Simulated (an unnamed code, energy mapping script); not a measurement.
## MnS2 monolayer: energy mapping under PBE+U (12 eV)

Wanted: the magnetic order of MnS2 monolayer, its couplings and an estimate of its ordering temperature, by PBE+U (12 eV).

Program: the unnamed code. Level of theory: PBE with U = 12 eV on Mn d, ortho-atomic projectors; plane waves, U on orthogonalised atomic orbitals unless named otherwise, collinear spin, no spin–orbit coupling. Results are calculated unless marked as measured.

## 1. Starting point

The cell holds 3 atoms: 1 Mn and 2 S. Its edges and angles: a = 3.362 Å, b = 3.362 Å, c = 17.614 Å, α = 90.0°, β = 90.0°, γ = 120.0°. It derives from MnS2. one layer cut from the bulk crystal, unrelaxed, 15 A of vacuum. Vacuum lies along c.

The cell comes from a database of computed structures, and need not be the one that the compound takes in experiment.

A Hubbard U penalises fractional filling of the shell. It raises the cost of virtual hops to the neighbours, so couplings that rest on such hops usually weaken.

## 2. Parallel start in cell A (6 atoms)

The parallel order is the zero of energy for this cell and mesh.

input.yaml reads:

```yaml
crystal:
  lattice:
    - [3.362157862, 0.0, 0.0]
    - [-3.362157862, 5.82342824, 0.0]
    - [0.0, 0.0, 17.614128]
  atoms:
    - { symbol: Mn, position: [0.0, 0.0, 0.5], spin: 4.5 }
    - { symbol: Mn, position: [0.0, 0.5, 0.5], spin: 4.5 }
    - { symbol: S, position: [0.333333333, 0.333333334, 0.574205] }
    - { symbol: S, position: [0.333333333, 0.833333333, 0.574205] }
    - { symbol: S, position: [0.666666667, 0.166666666, 0.425795] }
    - { symbol: S, position: [0.666666667, 0.666666667, 0.425795] }
magnetization:
  spin_polarized: true
kpoints:
  mp_grid: { grid: [10, 5, 1] }
hamiltonian:
  xc: pbe
  hubbard:
    sites: [{ species: Mn, l: d, u_eff: 12.0 }]
    projectors: ortho-atomic
scf:
  occupations: { method: fermi_dirac, width: 0.05 }
  max_iter: 80
output:
  eigenvalues: true
```

Started as:

```bash
> dft run input.yaml --threads 4 --pin off --max-ram 8192MiB --backend cpu --events-out ev --progress --plain --runs-dir out
```

Numbers of over 12 decimals in the logs are rounded to 6 here.

The log of the run:

```text
Engine: dft, aarch64-unknown-linux-gnu
Pseudopotentials: kind: paw
Pseudopotential: Mn, paw, valence charge 15, recommended cutoff 420 eV (normal), Mn.paw
Pseudopotential: S, paw, valence charge 6, recommended cutoff 420 eV (normal), S.paw
Functional definition: PBE
  parameter kappa = 0.804
  parameter beta = 0.066725
  exchange = pbe_x(kappa = kappa, mu = beta*pi^2/3)
  correlation = pbe_c(beta = beta)
Crystal: 6 atoms, lattice volume = 344.872 Å³
Basis set: ecut = 420 eV, 6743 PW (Γ)
Bands: 38, of which v1, the nominal top of the filled ones, is band 27 counted from 1 (26 counted from 0)
Symmetry: 8 space group operations
Space group: P-3m1 (ITA 164), of the structure as read, at distance tolerance 7.0e-5 Å
Magnetic group: BNS 164.85 (UNI 1315), of the structure as read, at distance tolerance 7.0e-5 Å
k-points: 18 of 50
Non-local potential: Mn, projectors of the file, l = 0: 3, l = 1: 2, l = 2: 3, l = 3: 1
Non-local potential: S, projectors of the file, l = 0: 2, l = 1: 2, l = 2: 2
PAW form: soft (Blöchl's): semilocal exchange-correlation on the pseudo side does not see the compensation charge
PAW one-centre angular grid: Mn, 590 points (default); XC on 64 Gauss nodes
PAW one-centre angular grid: S, 110 points (default); XC on 64 Gauss nodes
Initial density: superposition of atomic densities (neutral atoms: chi_scale 0, normalization atom)
Starting moments: Σ|m| = 9 μB on 2 of 6 sites
Initial wavefunctions: pseudopotential atomic-orbital guess
Functional: x = pbe(κ = 0.804, μ = 0.219515), c = pbe(β = 0.066725)
iter 1 solved again at ethr=2.43e-3 eV; its pass at ethr=3.10e-3 eV (dr2=1.31e0 eV) is discarded
SCF iter   1: F=—  HF=-11397.526017 eV  |F-HF|=—  |Δ(HF+E_count)|=         —  Δρ=2.21e-2 (↑1.14e-2 ↓2.21e-2)  dr2=1.33e0  dr2_m=7.31e-1  M=6.485 μB ∫|m|=11.258 μB  β_m=1.00  ethr=2.43e-3  ⟨swp⟩=1.0  Hψ=9289  notcnv=0
preconditioner: auto → none  [metal: Δε(μ)=0.041 eV  Ē_g=11.834 eV  σ=0.050 eV  W_gap=0.20  n_scr=38 (ndim 8)  ℏωp=12.3 eV  f_vac=0.643  D(μ)=4.37/eV (n_scr^D=18)  sad-step TF]
SCF iter   2: F=—  HF=-11398.643207 eV  |F-HF|=—  |Δ(HF+E_count)|=    1.12e0  Δρ=9.26e-3 (↑4.76e-3 ↓9.26e-3)  dr2=7.23e-1  dr2_m=4.04e-2  M=6.008 μB ∫|m|=11.967 μB  β_m=1.00  ethr=2.43e-3  ⟨swp⟩=2.9  Hψ=2538  notcnv=0
SCF iter   3: F=—  HF=-11398.700898 eV  |F-HF|=—  |Δ(HF+E_count)|=   5.77e-2  Δρ=1.83e-3 (↑1.80e-3 ↓1.83e-3)  dr2=3.64e-2  dr2_m=1.41e-3  M=6.003 μB ∫|m|=12.069 μB  β_m=1.00  ethr=1.34e-3  ⟨swp⟩=3.2  Hψ=2995  notcnv=0  defer=16
SCF iter   4: F=—  HF=-11398.817051 eV  |F-HF|=—  |Δ(HF+E_count)|=   1.16e-1  Δρ=1.28e-3 (↑1.10e-3 ↓1.28e-3)  dr2=1.26e-2  dr2_m=5.54e-5  M=6.003 μB ∫|m|=12.063 μB  β_m=0.30  ethr=6.74e-5  ⟨swp⟩=2.6  Hψ=2494  notcnv=0  defer=27
SCF iter   5: F=—  HF=-11398.881094 eV  |F-HF|=—  |Δ(HF+E_count)|=   6.40e-2  Δρ=5.38e-4 (↑5.38e-4 ↓5.18e-4)  dr2=1.55e-3  dr2_m=4.75e-4  M=6.002 μB ∫|m|=12.036 μB  β_m=0.30  ethr=2.33e-5  ⟨swp⟩=2.7  Hψ=2669  notcnv=0  defer=29
Mixer restart at iter 5: flushing history
spin-set hold released at iteration 5 (site moments contracting): the magnetisation degrees of freedom join the quasi-Newton model from the next iteration; the mixer history was flushed
SCF iter   6: F=—  HF=-11398.914288 eV  |F-HF|=—  |Δ(HF+E_count)|=   3.32e-2  Δρ=5.70e-4 (↑2.52e-4 ↓5.70e-4)  dr2=8.46e-4  dr2_m=3.46e-4  M=6.003 μB ∫|m|=12.021 μB  β_m=0.65  ethr=2.87e-6  ⟨swp⟩=2.4  Hψ=2455  notcnv=0  defer=31
SCF iter   7: F=—  HF=-11398.954457 eV  |F-HF|=—  |Δ(HF+E_count)|=   4.02e-2  Δρ=1.31e-3 (↑1.31e-3 ↓1.18e-4)  dr2=4.91e-3  dr2_m=1.37e-3  M=6.002 μB ∫|m|=11.953 μB  β_m=0.54  ethr=1.57e-6  ⟨swp⟩=3.4  Hψ=3480  notcnv=0  defer=31
SCF iter   8: F=—  HF=-11398.953228 eV  |F-HF|=—  |Δ(HF+E_count)|=   1.23e-3  Δρ=3.60e-4 (↑1.66e-4 ↓3.60e-4)  dr2=3.91e-4  dr2_m=2.09e-4  M=6.003 μB ∫|m|=11.957 μB  β_m=0.75  ethr=1.57e-6  ⟨swp⟩=2.9  Hψ=2977  notcnv=0  defer=48
SCF iter   9: F=—  HF=-11398.953936 eV  |F-HF|=—  |Δ(HF+E_count)|=   7.08e-4  Δρ=2.23e-4 (↑2.23e-4 ↓1.53e-4)  dr2=1.01e-3  dr2_m=5.89e-5  M=6.003 μB ∫|m|=11.942 μB  β_m=0.64  ethr=7.23e-7  ⟨swp⟩=3.4  Hψ=2510  notcnv=0  defer=53
SCF iter  10: F=—  HF=-11398.953779 eV  |F-HF|=—  |Δ(HF+E_count)|=   1.57e-4  Δρ=3.01e-5 (↑3.01e-5 ↓9.12e-6)  dr2=3.27e-6  dr2_m=9.73e-7  M=6.003 μB ∫|m|=11.934 μB  β_m=0.76  ethr=7.23e-7  ⟨swp⟩=2.7  Hψ=2081  notcnv=0  defer=53
iter 11 met the thresholds in force, and the SCF goes on: an eigenvalue changes by 1.06 meV, over its tolerance of 0.50 meV (output.eigenvalues, Limitations)
SCF iter  11: F=-11398.953780 eV  HF=-11398.953780 eV  |F-HF|=4.56e-8  |Δ(HF+E_count)|=   9.61e-7  Δρ=5.88e-6 (↑5.88e-6 ↓3.43e-6)  dr2=7.86e-8  dr2_m=5.42e-8  M=6.003 μB ∫|m|=11.933 μB  β_m=0.88  ethr=1.85e-10  ⟨swp⟩=9.2  Hψ=6917  notcnv=0
SCF iter  12: F=-11398.953780 eV  HF=-11398.953780 eV  |F-HF|=3.62e-9  |Δ(HF+E_count)|=   1.21e-7  Δρ=9.67e-7 (↑6.16e-7 ↓9.67e-7)  dr2=6.94e-9  dr2_m=6.99e-10  M=6.003 μB ∫|m|=11.933 μB  ethr=1.46e-10  ⟨swp⟩=1.1  Hψ=3938  notcnv=0
SCF 1 converged in 12 iterations: F = -11398.953780 eV  dr2 = 6.94e-9
  greatest PAW one-centre occupation: 1.002 electrons in one spin orbital (limit 2), on the Mn atom at site 1 (counted from 0), in its partial waves of l = 1
SCF converged after 12 iterations
an eigenvalue changed by more than its tolerance at an iteration that met the thresholds in force, so the SCF went on 1 time: the last check found none over its tolerance
Magnetization: 6.0030 μB (30.0015 up, 23.9985 down)
Absolute magnetization: 11.9296 μB (∫|ρ↑−ρ↓|, with the PAW one-centre terms)
Spin contamination: 2.6953 ħ² per cell (⟨S²⟩ above its minimum at these occupations)
Per-site moments (μB) at R_I (Å): [(4.152517, 0.965323), (4.152517, 0.965323), (-0.532540, 0.965323), (-0.532540, 0.965323), (-0.532540, 0.965323), (-0.532540, 0.965323)]
Free energy (F): -11398.953780 eV
Harris-Foulkes:  -11398.953780 eV  (|F-HF|=3.62e-9)
Internal energy: -11398.931896 eV  (E = F + TS)
E sigma→0 (E₀):  -11398.942838 eV
Entropy (-TS):   -0.021884 eV (-3.647 meV/atom)
Fermi energy:    -1.654525 eV
--- Per-component energies (eV) ---
  E_band       = -1229.830332
  E_kinetic    = 1031.364404
  E_local      = -30620.797703  (includes V_loc(G=0)·N_el)
  E_nonlocal   = 612.341022
  E_hartree    = 14529.304480
  E_xc         = -615.122200
  E_vxc        = -639.514967  (∫ρ·V_xc dr)
  E_hubbard    = 5.524369  (on-site DFT+U / exact-exchange correction)
  E_vhub       = -51.798090  (the Hubbard potential's part of the band-sum identity)
  E_paw        = -5005.624287  (= ΣΔE_a)
  E_vpaw       = -620.040488  (= ΣTr[D̂ρ^β])
  E_aug_tail   = -0.000012  (compensation charges beyond the density's cutoff)
  E_ewald      = 8664.078031
  E_smearing   = -0.021884  (= −TS)
  E_closure    = -0.000000  (closes the sum)
  Σ components = -11398.953780   (vs F -11398.953780, Δ=0.00e0)
--- Band table (eV; the first three rows and the last of 36) ---
  k-point 0 ↑: bands = [... 23 lower, -5.8423, -4.7196, -3.2360, -3.1764, -2.3186, -1.1427, -1.1427, -0.8860, ... 7 higher]
  k-point 1 ↑: bands = [... 23 lower, -5.2903, -4.7114, -3.1964, -2.9868, -2.2154, -1.7298, -1.3398, -0.9948, ... 7 higher]
  k-point 2 ↑: bands = [... 23 lower, -4.7394, -4.3302, -3.0901, -2.8279, -2.4898, -1.9381, -1.8619, -1.6617, ... 7 higher]
  k-point 17 ↓: bands = [... 23 lower, -3.0056, 3.8699, 3.8699, 4.1981, 4.1981, 4.6923, 4.6923, 4.9466, ... 7 higher]
Occupation matrices written to <dir>
```

The job ended after 9.6 s (4 threads of Arm Neoverse V2, shared host; peak memory 0.98 GiB).

Reading the cycles: dr2 is the Hartree energy of the density residual (eV), the measure of convergence; HF is the Harris–Foulkes estimate of the energy, which meets the free energy F at convergence.

The run ends ferromagnetic.

## 3. Run 2 (compensated +−; cell A, 6 atoms)

This order reverses 4 of the 6 neighbours at 3.36 Å, 4 of the 6 neighbours at 5.82 Å and 0 of the 6 neighbours at 6.72 Å, counted for an average magnetic atom.

Changes to input.yaml since step 2:

```diff
@@ -7,3 +7,3 @@
     - { symbol: Mn, position: [0.0, 0.0, 0.5], spin: 4.5 }
-    - { symbol: Mn, position: [0.0, 0.5, 0.5], spin: 4.5 }
+    - { symbol: Mn, position: [0.0, 0.5, 0.5], spin: -4.5 }
     - { symbol: S, position: [0.333333333, 0.333333334, 0.574205] }
```

The log of the run:

```text
[...]
Crystal: 6 atoms, lattice volume = 344.872 Å³
Basis set: ecut = 420 eV, 6743 PW (Γ)
Bands: 38, of which v1, the nominal top of the filled ones, is band 27 counted from 1 (26 counted from 0)
Symmetry: 4 space group operations
[...]
k-points: 18 of 50
[...]
Starting moments: Σ|m| = 9 μB on 2 of 6 sites
Starting magnetic order: antiferromagnet; a translation exchanges its spin sublattices: spin-degenerate at every k-point
[...]
the translation (0, 0.5, 0) carries every atom to within crystal.symmetry.tolerance of an atom of its element with the starting moment reversed, but both spin channels are solved: the dense FFT box has an odd point count along it
[...]
SCF iter   1: F=—  HF=-11397.501860 eV  |F-HF|=—  |Δ(HF+E_count)|=         —  Δρ=1.46e-2 (↑1.46e-2 ↓1.46e-2)  dr2=1.29e0  dr2_m=4.21e-1  M=0.000 μB ∫|m|=10.362 μB  β_m=1.00  ethr=2.37e-3  ⟨swp⟩=2.0  Hψ=8987  notcnv=0
[...]
spin=Collinear: Resta preconditioning applied to the charge; magnetization (m = ρ↑ − ρ↓) channel mixes plain (no charge-response kernel on spin).
SCF iter   2: F=—  HF=-11398.174239 eV  |F-HF|=—  |Δ(HF+E_count)|=   6.72e-1  Δρ=6.20e-3 (↑6.20e-3 ↓6.20e-3)  dr2=4.53e-1  dr2_m=1.94e-2  M=0.000 μB ∫|m|=10.794 μB  β_m=1.00  ethr=2.37e-3  ⟨swp⟩=3.2  Hψ=2680  notcnv=0
[...]
SCF iter  20: F=-11398.598604 eV  HF=-11398.598604 eV  |F-HF|=9.86e-9  |Δ(HF+E_count)|=   3.81e-7  Δρ=2.60e-6 (↑2.42e-6 ↓2.60e-6)  dr2=3.21e-8  dr2_m=1.37e-8  M=0.000 μB ∫|m|=10.758 μB  ethr=1.85e-10  ⟨swp⟩=6.7  Hψ=5600  notcnv=0
SCF 1 converged in 20 iterations: F = -11398.598604 eV  dr2 = 3.21e-8
[...]
SCF converged after 20 iterations
Magnetization: 0.0000 μB (27.0000 up, 27.0000 down)
Absolute magnetization: 10.7536 μB (∫|ρ↑−ρ↓|, with the PAW one-centre terms)
[...]
Per-site moments (μB) at R_I (Å): [(4.129466, 0.965323), (-4.129464, 0.965323), (0.174772, 0.965323), (-0.174770, 0.965323), (-0.174770, 0.965323), (0.174772, 0.965323)]
Free energy (F): -11398.598604 eV
[...]
Internal energy: -11398.577493 eV  (E = F + TS)
E sigma→0 (E₀):  -11398.588048 eV
Entropy (-TS):   -0.021110 eV (-3.518 meV/atom)
Fermi energy:    -1.848345 eV
[...]
--- Band table (eV; the first three rows and the last of 36) ---
  k-point 0 ↑: bands = [... 23 lower, -2.9301, -2.6950, -1.5754, -1.5548, -0.7404, -0.6641, 3.4484, 3.8045, ... 7 higher]
  k-point 1 ↑: bands = [... 23 lower, -2.8852, -2.5308, -2.1878, -1.7642, -1.0747, -0.6025, 3.4974, 3.9160, ... 7 higher]
  k-point 2 ↑: bands = [... 23 lower, -2.8908, -2.7139, -2.2506, -2.1604, -1.7439, -0.5358, 3.5157, 4.0082, ... 7 higher]
  k-point 17 ↓: bands = [... 23 lower, -3.8261, -3.6408, -3.3519, -2.8877, -1.8798, -1.0376, 3.7812, 4.5161, ... 7 higher]
Occupation matrices written to <dir>
```

Run time: 13 s. Hardware: 4 threads; peak memory 0.99 GiB.

The run ends antiferromagnetic, 177.40 meV a magnetic atom above the parallel order of its cell (energies taken at zero occupation width, not the printed F).

## 4. Order 3: parallel, cell B of 9 atoms

The parallel order again, as the reference for this cell.

input.yaml, the sections that differ from step 3:

```yaml
crystal:
  lattice:
    - [0.0, 5.82342824, 0.0]
    - [-5.043236793, 8.73514236, 0.0]
    - [0.0, 0.0, 17.614128]
  atoms:
    - { symbol: Mn, position: [0.0, 0.0, 0.5], spin: 4.5 }
    - { symbol: Mn, position: [0.0, 0.333333333, 0.5], spin: 4.5 }
    - { symbol: Mn, position: [0.0, 0.666666667, 0.5], spin: 4.5 }
    - { symbol: S, position: [0.333333333, 0.0, 0.574205] }
    - { symbol: S, position: [0.333333333, 0.333333334, 0.574205] }
    - { symbol: S, position: [0.333333333, 0.666666667, 0.574205] }
    - { symbol: S, position: [0.666666667, 0.666666666, 0.425795] }
    - { symbol: S, position: [0.666666667, 0.0, 0.425795] }
    - { symbol: S, position: [0.666666667, 0.333333333, 0.425795] }
kpoints:
  mp_grid: { grid: [9, 9, 1] }
# magnetization, hamiltonian, scf, output: as in step 3
```

The log of the run:

```text
[...]
Crystal: 9 atoms, lattice volume = 517.308 Å³
Basis set: ecut = 420 eV, 10127 PW (Γ)
Bands: 57, of which v1, the nominal top of the filled ones, is band 41 counted from 1 (40 counted from 0)
Symmetry: 36 space group operations
[...]
k-points: 12 of 81
[...]
Starting moments: Σ|m| = 13.5 μB on 3 of 9 sites
[...]
k-point 1 ↑: bands = [... 37 lower, -4.7256, -4.3749, -4.3222, -3.8067, -3.7959, -2.2811, -1.5783, -1.5092, ... 12 higher]
  k-point 2 ↑: bands = [... 37 lower, -4.7201, -4.2182, -4.0183, -3.3859, -3.2120, -2.1734, -2.0100, -1.7402, ... 12 higher]
  k-point 11 ↓: bands = [... 37 lower, 3.3148, 3.3148, 4.2678, 4.2678, 4.2678, 4.4445, 4.4445, 4.4445, ... 12 higher]
Occupation matrices written to <dir>
[key lines of the parts left out:]
SCF converged after 12 iterations
Magnetization: 9.0014 μB (45.0007 up, 35.9993 down)
Free energy (F): -17098.447662 eV
Fermi energy:    -1.633112 eV
```

Run time: 15 s. Hardware: 4 threads; peak memory 1.6 GiB; 55 s of CPU time.

The run ends ferromagnetic. For each magnetic atom its energy differs from the parallel run of the first cell by -7.16 meV, an error that one common reference would have brought in.

## 5. Uncompensated ++− start in cell B (9 atoms)

This order reverses 4 of the 6 neighbours at 3.36 Å, 0 of the 6 neighbours at 5.82 Å and 4 of the 6 neighbours at 6.72 Å, counted for an average magnetic atom.

Changes to input.yaml since step 4:

```diff
@@ -8,3 +8,3 @@
     - { symbol: Mn, position: [0.0, 0.333333333, 0.5], spin: 4.5 }
-    - { symbol: Mn, position: [0.0, 0.666666667, 0.5], spin: 4.5 }
+    - { symbol: Mn, position: [0.0, 0.666666667, 0.5], spin: -4.5 }
     - { symbol: S, position: [0.333333333, 0.0, 0.574205] }
```

The log of the run:

```text
[...]
Crystal: 9 atoms, lattice volume = 517.308 Å³
Basis set: ecut = 420 eV, 10127 PW (Γ)
Bands: 57, of which v1, the nominal top of the filled ones, is band 41 counted from 1 (40 counted from 0)
Symmetry: 12 space group operations
[...]
k-points: 12 of 81
[...]
Starting moments: Σ|m| = 13.5 μB on 3 of 9 sites
[...]
k-point 1 ↑: bands = [... 37 lower, -3.1815, -3.1601, -2.5162, -1.7249, -1.5633, -1.5274, -1.4679, -0.8010, ... 12 higher]
  k-point 2 ↑: bands = [... 37 lower, -3.2402, -3.2345, -2.3549, -2.3544, -1.9231, -1.5751, -1.3448, -0.9765, ... 12 higher]
  k-point 11 ↓: bands = [... 37 lower, -2.6917, -2.5497, -1.1756, -1.1756, 3.4042, 3.8232, 3.8232, 4.1436, ... 12 higher]
Occupation matrices written to <dir>
[key lines of the parts left out:]
SCF converged after 20 iterations
Magnetization: 3.0087 μB (42.0044 up, 38.9956 down)
Free energy (F): -17097.936755 eV
Fermi energy:    -1.658093 eV
```

The job ended after 21 s (4 threads; peak memory 1.6 GiB).

The run ends ferrimagnetic, 170.88 meV a magnetic atom above the parallel order of its cell (energies taken at zero occupation width, not the printed F).

## 6. Run 5 (parallel; cell C, 9 atoms)

The parallel order again, as the reference for this cell.

This run holds the same structure in another cell (a 5.823 → 3.362 Å, γ 30.0 → 120.0°).

input.yaml, the sections that differ from step 5:

```yaml
crystal:
  lattice:
    - [3.362157862, 0.0, 0.0]
    - [-5.043236793, 8.73514236, 0.0]
    - [0.0, 0.0, 17.614128]
  atoms:
    - { symbol: Mn, position: [0.0, 0.0, 0.5], spin: 4.5 }
    - { symbol: Mn, position: [0.0, 0.333333333, 0.5], spin: 4.5 }
    - { symbol: Mn, position: [0.0, 0.666666667, 0.5], spin: 4.5 }
    - { symbol: S, position: [0.333333333, 0.222222222, 0.574205] }
    - { symbol: S, position: [0.333333333, 0.555555556, 0.574205] }
    - { symbol: S, position: [0.333333333, 0.888888889, 0.574205] }
    - { symbol: S, position: [0.666666667, 0.111111111, 0.425795] }
    - { symbol: S, position: [0.666666667, 0.444444444, 0.425795] }
    - { symbol: S, position: [0.666666667, 0.777777778, 0.425795] }
kpoints:
  mp_grid: { grid: [9, 3, 1] }
# magnetization, hamiltonian, scf, output: as in step 5
```

The log of the run:

```text
[...]
Crystal: 9 atoms, lattice volume = 517.308 Å³
Basis set: ecut = 420 eV, 10135 PW (Γ)
Bands: 57, of which v1, the nominal top of the filled ones, is band 41 counted from 1 (40 counted from 0)
Symmetry: 12 space group operations
[...]
k-points: 10 of 27
[...]
Starting moments: Σ|m| = 13.5 μB on 3 of 9 sites
[...]
k-point 1 ↑: bands = [... 37 lower, -3.3875, -3.2299, -3.1177, -2.2081, -2.1243, -2.0025, -1.8369, -1.6416, ... 12 higher]
  k-point 2 ↑: bands = [... 37 lower, -4.0286, -3.5183, -3.2586, -2.9708, -2.2081, -2.2056, -1.8369, -1.3859, ... 12 higher]
  k-point 9 ↓: bands = [... 37 lower, 3.5950, 3.7982, 4.1740, 4.1740, 4.1975, 4.1975, 4.3265, 4.5413, ... 12 higher]
Occupation matrices written to <dir>
[key lines of the parts left out:]
SCF converged after 12 iterations
Magnetization: 9.0064 μB (45.0032 up, 35.9968 down)
Free energy (F): -17098.459919 eV
Fermi energy:    -1.668045 eV
```

Run time: 13 s. Hardware: 4 threads; peak memory 1.4 GiB.

The run ends ferromagnetic. For each magnetic atom its energy differs from the parallel run of the first cell by -10.88 meV, an error that one common reference would have brought in.

## 7. Order 6: uncompensated ++−, cell C of 9 atoms

This order reverses 2.67 of the 6 neighbours at 3.36 Å, 4 of the 6 neighbours at 5.82 Å and 2.67 of the 6 neighbours at 6.72 Å, counted for an average magnetic atom.

Changes to input.yaml since step 6:

```diff
@@ -8,3 +8,3 @@
     - { symbol: Mn, position: [0.0, 0.333333333, 0.5], spin: 4.5 }
-    - { symbol: Mn, position: [0.0, 0.666666667, 0.5], spin: 4.5 }
+    - { symbol: Mn, position: [0.0, 0.666666667, 0.5], spin: -4.5 }
     - { symbol: S, position: [0.333333333, 0.222222222, 0.574205] }
```

The log of the run:

```text
[...]
Crystal: 9 atoms, lattice volume = 517.308 Å³
Basis set: ecut = 420 eV, 10135 PW (Γ)
Bands: 57, of which v1, the nominal top of the filled ones, is band 41 counted from 1 (40 counted from 0)
Symmetry: 4 space group operations
[...]
k-points: 10 of 27
[...]
Starting moments: Σ|m| = 13.5 μB on 3 of 9 sites
[...]
k-point 1 ↑: bands = [... 37 lower, -2.4096, -2.2349, -2.1987, -2.1245, -1.6529, -1.5359, -1.0060, -0.5455, ... 12 higher]
  k-point 2 ↑: bands = [... 37 lower, -2.6530, -2.4150, -2.3616, -2.1013, -1.6753, -1.3179, -1.0624, -0.9658, ... 12 higher]
  k-point 9 ↓: bands = [... 37 lower, -3.1588, -2.8324, -1.3603, -1.0978, 3.7795, 3.8848, 3.9059, 4.0506, ... 12 higher]
Occupation matrices written to <dir>
[key lines of the parts left out:]
SCF converged after 25 iterations
Magnetization: 3.0734 μB (42.0367 up, 38.9633 down)
Free energy (F): -17098.057775 eV
Fermi energy:    -1.648435 eV
```

Run time: 23 s. Hardware: 4 threads; peak memory 1.4 GiB; 87 s of CPU time.

The run ends ferrimagnetic, 135.22 meV a magnetic atom above the parallel order of its cell (energies taken at zero occupation width, not the printed F).

(Continued in part 2 of 2.)

[Logs and program files are shortened in this print: banners, set-up blocks, solver, clock and traceback lines can be left out without a mark of their own.]

[Logs are printed without paths, hosts, clocks, repeated set-up lines and the standing remarks that a program may print on its own settings, such as how far it seeks lower states.]

[Hosts, paths, dates, database ids (printed as entryN), source tags and the programs' standing remarks are cut or masked in the printed files.]

[Where a cell is said to come from a database of computed structures, the database is the Materials Project.]
